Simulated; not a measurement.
The system is NdH2 (Fm-3m), space group Fm-3m.

Symmetry: Fm-3m, No. 225, cubic system. Conventional cell: a = 5.424 Å, b = 5.424 Å, c = 5.424 Å, α = 90.00°, β = 90.00°, γ = 90.00°. Nd has 8 H at 2.35 Å nearest. Nearest to H lie 4 Nd at 2.35 Å. Farther neighbours are not listed.

```cif
data_structure
_symmetry_space_group_name_H-M 'P 1'
_symmetry_Int_Tables_number 1
_cell_length_a 3.8350
_cell_length_b 3.8350
_cell_length_c 3.8350
_cell_angle_alpha 60.000
_cell_angle_beta 60.000
_cell_angle_gamma 60.000
_cell_volume 39.88
loop_
_atom_site_label
_atom_site_type_symbol
_atom_site_fract_x
_atom_site_fract_y
_atom_site_fract_z
_atom_site_occupancy
Nd1 Nd 0.00000 0.00000 0.00000 1
H2 H 0.25000 0.25000 0.25000 1
H3 H 0.75000 0.75000 0.75000 1
```

Level of theory: DFT PBEsol, scalar-relativistic, plane waves, PAW. Settings: cutoff 420 eV, 16×16×16 k-mesh, 4×4×4 q-mesh, Gaussian occupations, smearing width 0.15 eV, collinear spin, starting moments 3.44 0 0 μB. The run is spin-polarised. The ferromagnetic order comes from parallel starting moments and need not be the ground state. With no gap, or one that is small against the smearing, the frequencies hang on the k mesh and the smearing, most of all near Kohn anomalies. Spin-orbit coupling is left out, which can matter for the heavy elements here. A phonon run warned that its eigensolver left some bands unconverged in a pass.

Phonopy on the run's constants, 19x19x19 mesh, Gaussian sigma 7.5 cm-1. Interpolated from a 4×4×4 q mesh.

In doubt: a part-filled 4f shell, where there is one, can sit in one of many states, so energies may not be the lowest and differences between runs may mislead; derivatives with an open 4f shell can jump between states, which bears on forces and vibrations.

**Question.** What does the calculation give for the partial phonon density of states against wavenumber?

The top quarter of the spectrum is 100 % motion of H, the lightest element. Distinct peaks of the partial phonon density of states (H) stand at 873 and 972 cm⁻¹; the one at 873 cm⁻¹ is strongest.

The partial phonon density of states by wavenumber; read off at these points; values in 1/cm⁻¹/cell:

| wavenumber (cm⁻¹) | H | Nd |
| --- | --- | --- |
| 0.0 | 0 | 7.6e-5 |
| 25.0 | 2.3e-5 | 0.00169 |
| 50.0 | 9.3e-5 | 0.00831 |
| 75.0 | 2.7e-4 | 0.0326 |
| 88.9 | 3.0e-4 | 0.0419 |
| 100.0 | 2.2e-4 | 0.0369 |
| 125.0 | 8.0e-5 | 0.0345 |
| 150.0 | 7.3e-6 | 0.00456 |
| 175.0 | 0 | 0 |
| 200.0 | 0 | 0 |
| 225.0 | 0 | 0 |
| 250.0 | 0 | 0 |
| 275.0 | 0 | 0 |
| 300.0 | 0 | 0 |
| 325.0 | 0 | 0 |
| 350.0 | 0 | 0 |
| 375.0 | 0 | 0 |
| 400.0 | 0 | 0 |
| 425.0 | 0 | 0 |
| 450.0 | 0 | 0 |
| 475.0 | 0 | 0 |
| 500.0 | 0 | 0 |
| 525.0 | 0 | 0 |
| 550.0 | 0 | 0 |
| 575.0 | 0 | 0 |
| 600.0 | 0 | 0 |
| 625.0 | 0 | 0 |
| 650.0 | 0 | 0 |
| 675.0 | 0 | 0 |
| 700.0 | 0 | 0 |
| 725.0 | 0 | 0 |
| 750.0 | 0 | 0 |
| 775.0 | 0 | 0 |
| 800.0 | 0 | 0 |
| 825.0 | 0 | 0 |
| 850.0 | 0.00755 | 4.4e-5 |
| 875.0 | 0.0732 | 4.6e-4 |
| 900.0 | 0.0328 | 1.1e-4 |
| 925.0 | 0.0251 | 4.0e-5 |
| 950.0 | 0.0449 | 3.3e-5 |
| 975.0 | 0.0504 | 1.0e-5 |
| 1000.0 | 0.00700 | 0 |
| 1025.0 | 0 | 0 |

Cost of the run (DFPT phonons, PBEsol, spin-polarised, NdH2, 3 atoms, k-mesh 16×16×16, cutoff 420 eV, q-mesh 4×4×4): 15 min of wall time on 4 threads of Arm Neoverse V2, shared host.

[Logs are printed without paths, hosts, clocks, repeated set-up lines and the standing remarks that a program may print on its own settings, such as how far it seeks lower states.]

[Hosts, paths, dates, database ids (printed as entryN), source tags and the programs' standing remarks are cut or masked in the printed files.]
